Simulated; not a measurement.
Consider GdMg, space group Pm-3m.

The structure is cubic, space group Pm-3m (No. 221). The conventional cell has a = 3.824 Å, b = 3.824 Å, c = 3.824 Å, α = 90.00°, β = 90.00°, γ = 90.00°. Nearest to Gd lie 8 Mg at 3.31 Å. Nearest to Mg lie 8 Gd at 3.31 Å. Farther neighbours are not listed.

```
Gd Mg
1.0
     3.82400    0.00000    0.00000
     0.00000    7.64800    0.00000
     0.00000    3.82400    3.82400
Gd Mg
2 2
Direct
  0.00000 0.00000 0.00000
  0.00000 0.50000 0.00000
  0.50000 0.00000 0.50000
  0.50000 0.50000 0.50000
```

Level of theory: LDA with U = 3.6 eV on Gd f; plane-wave spin-polarised DFT, collinear, default PAW files, self-consistent single point. Settings: cutoff 420 eV, 10×5×10 k-mesh, Fermi-Dirac occupations, smearing width 0.15 eV, initial order antiferro q=(0,1/2,1/2) +-, supercell matrix ([1, 0, 0], [0, 2, 0], [0, 1, 1]), start orbitals atoms, starting moments 7 -7 0 0 μB. Functional: LDA with U = 3.6 eV on Gd f. The cell is a database entry; whether it is the phase that this substance takes at low temperature was not checked, so the results belong to this structure alone. The 4f shell is half filled, so it carries no orbital moment to first order.

In doubt: warnings of the run leave room for a lower electronic state, so energies may not be the lowest and differences between runs may mislead.

What does the calculation give for the site moment?

By Hund's rule a half-filled 4f shell holds seven parallel spins, so Gd carries about 7 μB. Opposed moments of equal size cancel, so the cell has no net moment. Symmetry leaves 2 kinds of site among the 4 atoms, and equivalent atoms carry values of equal size. Of the site moment by atom, the largest in size is 7.27 μB, on Gd1.

Site moment by atom:

```csv
atom,site moment (μB)
Gd1,7.27
Gd2,-7.27
Mg3,0.00
Mg4,0.00
```

Cost of the run (SCF, LDA+U, spin-polarised, GdMg, 4 atoms, k-mesh 10×5×10, cutoff 420 eV): 34 s of wall time on 2 threads of Arm Neoverse N1, shared host.

[Logs and program files are shortened in this print: banners, set-up blocks, solver, clock and traceback lines can be left out without a mark of their own.]

[Logs are printed without paths, hosts, clocks, repeated set-up lines and the standing remarks that a program may print on its own settings, such as how far it seeks lower states.]

[Hosts, paths, dates, database ids (printed as entryN), source tags and the programs' standing remarks are cut or masked in the printed files.]

[Where a cell is said to come from a database of computed structures, the database is the Materials Project.]
